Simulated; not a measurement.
# Polarisability and absorbance of two-dimensional BaPb2N2 (model structure), part 2 of 2

A sheet has no bulk dielectric constant, so the results for BaPb2N2 (model structure) are given per area. The structure is a model built here, which may or may not match a known phase.

DFT, PBE, plane-wave PAW, default files, scalar-relativistic, independent-particle optical response without local fields.

So far: The starting structure; Relaxation.

## (3) Ground state and bands

First the ground state: is it a metal or has it a gap?

This step: DFT, PBE, plane-wave PAW, default files, scalar-relativistic, ground state.

The cell differs from the one that the last finished run ended in (c 35.747 → 21.100 Å).

File input.yaml:

```yaml
crystal:
  lattice:
    - [3.6902586668, 5.8e-09, 0.0]
    - [-1.8451293384, 3.1958577491, 0.0]
    - [0.0, 0.0, 21.1]
  atoms:
    - { symbol: Pb, position: [0.0, 0.0, 0.3555115901] }
    - { symbol: Pb, position: [0.3333333333, 0.6666666667, 0.6444884099] }
    - { symbol: Ba, position: [0.6666666667, 0.3333333333, 0.5] }
    - { symbol: "N", position: [0.0, 0.0, 0.5848064357] }
    - { symbol: "N", position: [0.3333333333, 0.6666666667, 0.4151935643] }
kpoints:
  mp_grid: { grid: [8, 8, 1] }
  band_path:
    path:
      - [0.0, 0.0, 0.0]
      - [0.5, 0.0, 0.0]
      - [0.33333333, 0.33333333, 0.0]
      - [0.0, 0.0, 0.0]
    npoints: 20
scf:
  occupations: { method: fermi_dirac, width: 0.05 }
  n_extra_bands: 9
hamiltonian:
  xc: pbe
  pseudopotentials: { kind: paw }
output:
  forces: true
  stress: true
  populations: true
  write_bands: true
```

On the command line:

```
> dft run input.yaml --threads 4 --pin off --max-ram 8192MiB --backend cpu --events-out ev --progress --plain --runs-dir out
```

Numbers of over 12 decimals in the logs are rounded to 6 here.

What it wrote:

```text
[...]
Crystal: 5 atoms, lattice volume = 248.844 Å³
Basis set: ecut = 420 eV, 4895 PW (Γ), exchange–correlation on 50×50×288 points (8 copies of the dense FFT grid, shifted against one another)
Bands: 33, of which v1, the nominal top of the filled ones, is band 24 counted from 1 (23 counted from 0)
Symmetry: 12 space group operations
[...]
k-points: 10 of 64
[...]
SCF iter   1: F=—  HF=-30530.330050 eV  |F-HF|=—  |Δ(HF+E_count)|=         —  Δρ=3.20e-3  dr2=3.19e-2  ethr=1.77e-3  ⟨swp⟩=10.5  Hψ=2118  notcnv=0  defer=4
[...]
SCF iter   8: F=-30530.326855 eV  HF=-30530.326855 eV  |F-HF|=8.88e-10  |Δ(HF+E_count)|=   1.37e-8  Δρ=1.10e-6  dr2=6.29e-9  ethr=2.08e-10  ⟨swp⟩=13.1  Hψ=1900  notcnv=0
SCF 1 converged in 8 iterations: F = -30530.326855 eV  dr2 = 6.29e-9
[...]
NSCF: frozen V_eff on 61 k-points
SCF converged after 8 iterations
Free energy (F): -30530.326855 eV
[...]
Internal energy: -30530.326854 eV  (E = F + TS)
E sigma→0 (E₀):  -30530.326855 eV
Entropy (-TS):   -0.000000 eV (-0.000 meV/atom)
Fermi energy:    2.431867 eV
[...]
--- Forces (eV/Å), atoms counted from 1 ---
  atom   1  Pb    -0.00000000    -0.00000000    -0.00145623
  atom   2  Pb     0.00000000     0.00000000     0.00145623
  atom   3  Ba    -0.00000000     0.00000000     0.00000000
  atom   4  N     -0.00000000    -0.00000000     0.00009743
  atom   5  N      0.00000000     0.00000000    -0.00009743
  max |Σ_I F_I| component: 9.25e-18 eV/Å
--- Stress (GPa, compression-positive) ---
        0.001358      -0.000000       0.000000
        0.000000       0.001358       0.000000
        0.000000       0.000000       0.005345
  P = ⅓ Tr σ = 0.0027 GPa (0.027 kbar)
--- Band table (eV; the first three rows and the last of 10) ---
  k-point 0: bands = [... 20 lower, 0.8385, 1.2771, 1.2771, 1.7766, 3.0221, 3.6054, 5.2689, 5.9378, ... 5 higher]
  k-point 1: bands = [... 20 lower, 0.7733, 1.1545, 1.2086, 1.7219, 3.6502, 3.8756, 5.3962, 5.9920, ... 5 higher]
  k-point 2: bands = [... 20 lower, 0.5238, 0.9425, 1.0165, 1.6587, 4.1161, 4.6060, 5.0876, 5.5746, ... 5 higher]
  k-point 9: bands = [... 20 lower, -0.2298, 0.4398, 0.9403, 1.1347, 4.4243, 4.4561, 5.3239, 5.7336, ... 5 higher]
--- Löwdin populations: 5 sites ---
  site symbol       q [e]
     0     Pb     13.5675
     1     Pb     13.5675
     2     Ba      8.2657
     3      N      6.0683
     4      N      6.0683
  spilling = 0.009640 (of n_electrons = 48.000000)
```

Run time: 10 s. Hardware: 4 threads of Intel Xeon Platinum 8259CL at 2.50GHz (Skylake/Cascade Lake), shared host; peak memory 0.73 GiB.

In the SCF lines HF is the Harris–Foulkes energy and dr2 the Hartree energy of the density residual, in eV; the loop may stop once dr2 is under the threshold and the program's other checks hold. Hψ counts applications of the Hamiltonian.

Read-outs, printed or worked out from the files:

```
free energy                  : -30530.3269 eV
Fermi energy                 : 2.432 eV
gap by band count            : 1.245 eV
electrons                    : 48
symmetry operations          : 12
gap on the path              : 1.230 eV
least direct gap on the path : 1.245 eV
```

There is a gap, 1.23 eV on the path, so no carriers' term is needed.

Electronic bands along the path, in eV, zero at the Fermi level; v1 is the highest filled band, c1 the lowest empty one:

| point | v4 | v3 | v2 | v1 | c1 | c2 | c3 | c4 |
| --- | --- | --- | --- | --- | --- | --- | --- | --- |
| Γ | -1.59 | -1.16 | -1.16 | -0.66 | 0.59 | 1.17 | 2.84 | 3.51 |
| halfway | -1.91 | -1.49 | -1.42 | -0.77 | 1.68 | 2.17 | 2.66 | 3.14 |
| M | -2.32 | -1.85 | -1.75 | -0.94 | 0.88 | 1.64 | 1.86 | 3.90 |
| halfway | -2.58 | -1.98 | -1.45 | -1.23 | 1.63 | 1.74 | 2.37 | 3.88 |
| K | -2.40 | -2.40 | -1.36 | -1.36 | 2.07 | 2.27 | 2.98 | 2.98 |
| halfway | -2.10 | -1.81 | -1.09 | -1.01 | 2.19 | 2.24 | 2.97 | 3.13 |
| Γ | -1.59 | -1.16 | -1.16 | -0.66 | 0.59 | 1.17 | 2.84 | 3.51 |

## (4) Spectrum

The spectrum is a sum over vertical transitions between filled and empty bands at the fixed density, so many empty bands are needed.

This step: DFT, PBE, plane-wave PAW, default files, scalar-relativistic, independent-particle optical response without local fields.

input.yaml, the sections that differ from step 3:

```yaml
kpoints:
  mp_grid: { grid: [8, 8, 1] }
scf:
  occupations: { method: fixed }
output:
  optics:
    e_range: [0, 15]
    de: 0.05
    sigma: 0.05
    nscf_kmesh: { grid: [12, 12, 1] }
    bands: { spectra_wanted_up_to: 15 }
# crystal, hamiltonian: as in step 3
```

What it wrote:

```text
[...]
Crystal: 5 atoms, lattice volume = 248.844 Å³
Basis set: ecut = 420 eV, 4895 PW (Γ)
Bands: 29, of which v1, the nominal top of the filled ones, is band 24 counted from 1 (23 counted from 0)
Symmetry: 12 space group operations
[...]
k-points: 10 of 64
[...]
SCF iter   1: F=—  HF=-30530.330536 eV  |F-HF|=—  |Δ(HF+E_count)|=         —  Δρ=3.28e-3  dr2=3.51e-2  ethr=1.77e-3  ⟨swp⟩=5.1  Hψ=1291  notcnv=0  defer=30
[...]
SCF iter  10: F=-30530.326845 eV  HF=-30530.326845 eV  |F-HF|=7.28e-12  |Δ(HF+E_count)|=  1.09e-11  Δρ=2.43e-8  dr2=2.26e-12  ethr=1.00e-12  ⟨swp⟩=12.3  Hψ=1594  notcnv=0
SCF 1 converged in 10 iterations: F = -30530.326845 eV  dr2 = 2.26e-12
[...]
output.optics: what the bands over the 87 summed would add to eps1, eps2 and the energy-loss function is held between a lower and an upper bound (8 Lanczos steps). eps1, eps2 and their loss function (loss_summed_bands) are given on every row as the summed bands alone make them. Along an axis, on a row where the two bounds hold the loss function to about 1 % of the greater of itself and 0.5 % of |1/eps|, its cell (loss_completed) is given, with the completed eps1 and eps2 that it is formed of (a cell that is left empty reads nan in the table and null in the record). The two bounds hold it so along every axis on all 301 rows up to 15.000 eV. [rest of the remark cut]
SCF converged after 10 iterations
Free energy (F): -30530.326845 eV
[...]
Internal energy: -30530.326845 eV  (E = F + TS)
E sigma→0 (E₀):  -30530.326845 eV
Fermi energy:    1.776605 eV
[...]
--- Band table (eV; the first three rows and the last of 10) ---
  k-point 0: bands = [... 20 lower, 0.8385, 1.2771, 1.2771, 1.7766, 3.0221, 3.6055, 5.2691, 5.9410, ... 1 higher]
  k-point 1: bands = [... 20 lower, 0.7733, 1.1545, 1.2087, 1.7220, 3.6503, 3.8757, 5.3962, 5.9927, ... 1 higher]
  k-point 2: bands = [... 20 lower, 0.5238, 0.9425, 1.0166, 1.6587, 4.1162, 4.6061, 5.0877, 5.5747, ... 1 higher]
  k-point 9: bands = [... 20 lower, -0.2297, 0.4399, 0.9404, 1.1347, 4.4243, 4.4562, 5.3239, 5.7336, ... 1 higher]
```

Wall time 28 s (4 threads); peak memory 1.4 GiB; 1.7 min of CPU time.

Read-outs, printed or worked out from the files:

* static polarisability along x: 8.001 Å
* onset (0.5 % absorbance, or the direct gap if higher): 1.703 eV
* strongest absorbance peak: 3.942 eV
* peak absorbance: 29.44 %
* least direct gap on the mesh: 1.246 eV
* bands summed: 87
* spectra valid up to: 19.94 eV
* program's estimate of the k-sum error in Im epsilon: 0.12 %
* electrons in the f-sum: 31.91

The absorbance of the free sheet, E ∥ x or y has structure finer than the step of the table below, so its rows give means over 0.25 eV, whole bins alone (the curve runs from 0 to 15 eV). Peaks (eV: height): 3.150: 27.4, 3.950: 29.4, 4.500: 23.5, 6.050: 24.9, 9.300: 12.6, 14.300: 14.5.

Table of absorbance of the free sheet, E ∥ x or y by photon energy; means over each step:

photon energy (eV), absorbance of the free sheet, E ∥ x or y (%) and a bar:
```
     1.25        0.0 
     1.50        0.0 
     1.75        2.2 ##
     2.00        4.5 #####
     2.25        4.0 #####
     2.50        7.0 ########
     2.75       19.2 ######################
     3.00       25.6 #############################
     3.25       26.3 ##############################
     3.50       17.4 ####################
     3.75       17.1 ####################
     4.00       25.1 #############################
     4.25       16.7 ###################
     4.50       20.9 ########################
     4.75       16.9 ###################
     5.00       15.8 ##################
     5.25       14.5 #################
     5.50       14.3 ################
     5.75       16.5 ###################
     6.00       22.4 ##########################
     6.25       15.6 ##################
     6.50       10.9 ############
     6.75        9.6 ###########
     7.00        9.2 ##########
     7.25        7.6 #########
     7.50        6.8 ########
     7.75        7.8 #########
     8.00        6.4 #######
     8.25        5.5 ######
     8.50        6.9 ########
     8.75        9.5 ###########
     9.00        8.3 #########
     9.25       10.0 ###########
     9.50        9.4 ###########
     9.75        8.1 #########
    10.00        6.9 ########
    10.25        5.0 ######
    10.50        5.4 ######
    10.75        5.4 ######
    11.00        5.3 ######
    11.25        4.8 ######
    11.50        4.2 #####
    11.75        4.3 #####
    12.00        5.1 ######
    12.25        5.2 ######
    12.50        6.2 #######
    12.75        6.6 ########
    13.00        6.8 ########
    13.25        6.2 #######
    13.50        6.2 #######
    13.75        8.9 ##########
    14.00       10.2 ############
    14.25       12.7 ##############
    14.50       12.4 ##############
    14.75        7.1 ########
```

The Im polarisability per area, E ∥ x or y has structure finer than the step of the table below, so its rows give means over 0.5 eV, whole bins alone (the curve runs from 0 to 15 eV). Peaks (eV: height): 3.15: 19.6, 3.95: 17.3, 4.50: 11.0, 6.05: 8.87.

Im polarisability per area, E ∥ x or y against photon energy; means over each step:

photon energy (eV), Im polarisability per area, E ∥ x or y (Å) and a bar:
```
      1.0        0.0 
      1.5        0.1 
      2.0        3.5 ######
      2.5        6.3 ###########
      3.0       18.0 ##############################
      3.5       10.9 ##################
      4.0       11.5 ###################
      4.5        8.2 ##############
      5.0        6.0 ##########
      5.5        4.8 ########
      6.0        6.8 ###########
      6.5        3.0 #####
      7.0        2.2 ####
      7.5        1.6 ###
      8.0        1.4 ##
      8.5        1.4 ##
      9.0        1.7 ###
      9.5        1.8 ###
     10.0        1.1 ##
     10.5        0.8 #
     11.0        0.8 #
     11.5        0.6 #
     12.0        0.7 #
     12.5        0.8 #
     13.0        0.8 #
     13.5        0.8 #
     14.0        1.3 ##
     14.5        1.5 ##
```

Table of Re polarisability per area, E ∥ x or y by photon energy:

photon energy (eV), Re polarisability per area, E ∥ x or y (Å) and a bar from the least value:
```
      0.0        8.0 ##################
      0.5        8.2 ##################
      1.0        8.8 ###################
      1.5       10.5 ######################
      2.0       10.9 ######################
      2.5       16.0 ##############################
      3.0        8.3 ##################
      3.5       -1.3 ####
      4.0       -3.1 #
      4.5       -0.7 ####
      5.0       -1.8 ###
      5.5       -0.9 ####
      6.0       -1.0 ####
      6.5       -3.6 
      7.0       -2.7 #
      7.5       -1.9 ###
      8.0       -1.8 ###
      8.5       -0.8 ####
      9.0       -1.0 ####
      9.5       -1.3 ####
     10.0       -1.3 ####
     10.5       -0.9 ####
     11.0       -0.8 ####
     11.5       -0.6 #####
     12.0       -0.2 #####
     12.5        0.0 ######
     13.0       -0.1 #####
     13.5        0.1 ######
     14.0       -0.1 #####
     14.5       -0.8 ####
     15.0        0.0 ######
```

## (5) Static response with local fields

Perturbation theory gives the static response with local fields and the functional's kernel, and it needs no empty bands.

This step: DFT, PBE, plane-wave PAW, default files, scalar-relativistic, static field response by perturbation theory with local fields.

input.yaml, the sections that differ from step 4:

```yaml
crystal:
  lattice:
    - [3.6902586668, 5.8e-09, 0.0]
    - [-1.8451293384, 3.1958577491, 0.0]
    - [0.0, 0.0, 21.1]
  atoms:
    - { symbol: Pb, position: [0.0, 0.0, 0.3555115901] }
    - { symbol: Pb, position: [0.3333333333, 0.6666666667, 0.6444884099] }
    - { symbol: Ba, position: [0.6666666667, 0.3333333333, 0.5] }
    - { symbol: "N", position: [0.0, 0.0, 0.5848064357] }
    - { symbol: "N", position: [0.3333333333, 0.6666666667, 0.4151935643] }
  periodic: [true, true, false]
dielectric: {}
# kpoints, scf, hamiltonian: as in step 4
# output: removed
```

What it wrote:

```text
[...]
Warning: crystal.symmetry: narrowed to the stabiliser of the run's FFT grids — unitary ops 12 → 6. A dielectric: run reduces its k-points by its symmetry operations and, unless it solves one direction alone, fills in the field directions that it does not solve by them, which is exact only for operations that map its FFT grids onto themselves: under any other, a row that it fills in would bear another direction's share of the grids' error, or an atom's Born charges a like atom's. Excluded: 6 operations. The run can therefore solve more perturbations, solve them on more k-points, or both, and cost more. [rest of the remark cut]
[...]
Crystal: 5 atoms, lattice volume = 424.506 Å³
Basis set: ecut = 420 eV, 8305 PW (Γ), exchange–correlation on 50×50×486 points (8 copies of the dense FFT grid, shifted against one another)
Bands: 29, of which v1, the nominal top of the filled ones, is band 24 counted from 1 (23 counted from 0)
Symmetry: 12 space group operations
k-points: 21 of 64 (irreducible under 2 space group operations, time reversal used)
[...]
SCF iter   1: F=—  HF=-30530.330440 eV  |F-HF|=—  |Δ(HF+E_count)|=         —  Δρ=2.45e-3  dr2=3.25e-2  ethr=1.77e-3  ⟨swp⟩=8.4  Hψ=3668  notcnv=0  defer=62
[...]
SCF iter  10: F=-30530.326875 eV  HF=-30530.326875 eV  |F-HF|=1.46e-11  |Δ(HF+E_count)|=   1.07e-9  Δρ=9.18e-8  dr2=5.63e-11  ethr=1.00e-12  ⟨swp⟩=23.0  Hψ=4955  notcnv=0
SCF 1 converged in 10 iterations: F = -30530.326875 eV  dr2 = 5.63e-11
[...]
DFPT response loops at Γ: preconditioner auto → none (the input reference at scf.mixing.eps_inf says where Resta's filter doesn't serve); β = 0.50; Broyden in place of MSR1
── the response to a field inside a basis, on 10×10×1 k-points: an SCF that follows is theirs, and a resumed run solves both again ──
Bands: 25, of which v1, the nominal top of the filled ones, is band 24 counted from 1 (23 counted from 0)
k-points: 30 of 100 (irreducible under 2 space group operations, time reversal used)
[...]
Eigensolver: Dense (30 Hₖ)
SCF iter   1: F=—  HF=-30530.304680 eV  |F-HF|=—  |Δ(HF+E_count)|=         —  Δρ=8.97e-5  dr2=1.56e-5  ethr=1.00e-1
[...]
SCF iter   5: F=-30530.304686 eV  HF=-30530.304686 eV  |F-HF|=7.80e-9  |Δ(HF+E_count)|=   6.98e-9  Δρ=2.56e-6  dr2=1.49e-8  ethr=4.19e-10
SCF 1 converged in 5 iterations: F = -30530.304686 eV  dr2 = 1.49e-8
[...]
SCF converged after 10 iterations
Free energy (F): -30530.326875 eV
[...]
Internal energy: -30530.326875 eV  (E = F + TS)
E sigma→0 (E₀):  -30530.326875 eV
Fermi energy:    -4.439196 eV
[...]
--- Band table (eV; the first three rows and the last of 21) ---
  k-point 0: bands = [... 20 lower, -5.3774, -4.9387, -4.9387, -4.4392, -3.1936, -2.6107, -0.9445 (-0.9445°), -0.1741, ... 1 higher]
  k-point 1: bands = [... 20 lower, -5.4426, -5.0614, -5.0072, -4.4940, -2.5656, -2.3404, -0.8190 (-0.8191°), -0.2508, ... 1 higher]
  k-point 2: bands = [... 20 lower, -5.6922, -5.2734, -5.1993, -4.5572, -2.0998, -1.6095, -1.1286, -0.6422, ... 1 higher]
  k-point 20: bands = [... 20 lower, -6.0904, -5.8816, -5.2720, -4.9029, -1.8943, -1.6027, -0.8928, -0.4490, ... 1 higher]
  ° read free of the cell's end (the report's vacuum.weakly_bound_levels)
--- Dielectric response (ions clamped): 3 representative field directions + reference, inside a basis on a mesh of 100 k-points (Σ response iterations 21) ---
  ε∞ (high-frequency dielectric tensor):
        3.610871    -0.000000     0.000000
       -0.000000     3.610871     0.000000
        0.000000     0.000000     1.243571
  α∞ (the layer's polarisability for a field applied outside it; Å, Gaussian; ε∞ is over the cell's 35.995 Å):
        7.478518    -0.000000     0.000000
       -0.000000     7.478518     0.000000
        0.000000     0.000000     0.697679
  Born effective charges Z* (e; rows j = field, columns β = displacement):
    site 0:
         2.55440   -0.00000   -0.00000
        -0.00000    2.55440    0.00000
         0.00000    0.00000    0.10780
    site 1:
         2.55440   -0.00000   -0.00000
        -0.00000    2.55440    0.00000
         0.00000    0.00000    0.10780
    site 2:
         2.37005   -0.00000    0.00000
        -0.00000    2.37005   -0.00000
         0.00000   -0.00000    0.39180
    site 3:
        -3.73942    0.00000    0.00000
         0.00000   -3.73942    0.00000
        -0.00000   -0.00000   -0.30370
    site 4:
        -3.73942    0.00000    0.00000
         0.00000   -3.73942   -0.00000
        -0.00000   -0.00000   -0.30370
  Z* charge neutrality: 1.103e-2 e pre-enforcement
  solved inside a basis spanned on kpoints, on 10×10×1 k-points, its susceptibility summed on 14×14×1: ε∞ is read to err by 1.6e-2, Z* by 2.7e-2 e (field_mesh: kpoints solves on kpoints); Z* is corrected for what the basis lacks
```

Wall time 89 s (4 threads); peak memory 1.9 GiB.

Read-outs, printed or worked out from the files:

| Item | Value |
| --- | --- |
| static polarisability along x | 7.479 Å |

Polarisability per area with local fields (Å):

```
7.48 0.00 0.00
0.00 7.48 0.00
0.00 0.00 0.70
```

Diagonal elements. Born, by row:

| atom | Z*xx (e) | Z*yy (e) | Z*zz (e) |
| --- | --- | --- | --- |
| Pb1 | 2.554 | 2.554 | 0.108 |
| Pb2 | 2.554 | 2.554 | 0.108 |
| Ba3 | 2.37 | 2.37 | 0.392 |
| N4 | -3.739 | -3.739 | -0.304 |
| N5 | -3.739 | -3.739 | -0.304 |

The principal values of the polarisability per area with local fields are 0.70, 7.48 and 7.48 Å.

## (6) Summary of results

```json
{"gap on the path": "1.23 eV", "least direct gap on the path": "1.25 eV", "static polarisability along x": "8.00 Å", "onset (0.5 % absorbance, or the direct gap if higher)": "1.70 eV", "strongest absorbance peak": "3.94 eV", "peak absorbance": "29.4 %", "static polarisability along x (static response with local fields)": "7.48 Å"}
```

**Reading.** At this level (PBE, independent particles) the BaPb2N2 sheet has a static in-plane polarisability of 8.00 Å (7.48 Å with local fields) and absorbs 3.8 % of green light at normal incidence. The gap on the path, 1.23 eV, is indirect by a hair: the least direct gap lies 16 meV higher. The absorbance passes 0.5 % only at 1.70 eV, 0.46 eV above the least direct gap: the lowest transitions are weak or forbidden for this polarisation, or few states take part. In the base run the highest peak of the absorbance is 29.4 % of normally incident light, at 3.94 eV (E ∥ x, up to 15 eV). With local fields and the functional's kernel the static response is 7.48 against 8.00 for independent particles (-7 %). In the base spectrum excitons and phonon-assisted transitions are missing, and so are local fields; PBE gaps are as a rule too small, which pulls the onset down and the polarisability up, while the missing spin-orbit coupling works the other way with such heavy atoms. In the base run ε includes the program's bounded estimate of what the bands above those summed add. Spin-orbit coupling is left out although heavy atoms are present. In the base run the cell is 21.1 Å high, and the in-plane polarisability is (ε − 1) times that height over 4π; a run in another cell uses its own height.

[Logs are printed without paths, hosts, clocks, repeated set-up lines and the standing remarks that a program may print on its own settings, such as how far it seeks lower states.]

[Hosts, paths, dates, database ids (printed as entryN), source tags and the programs' standing remarks are cut or masked in the printed files.]
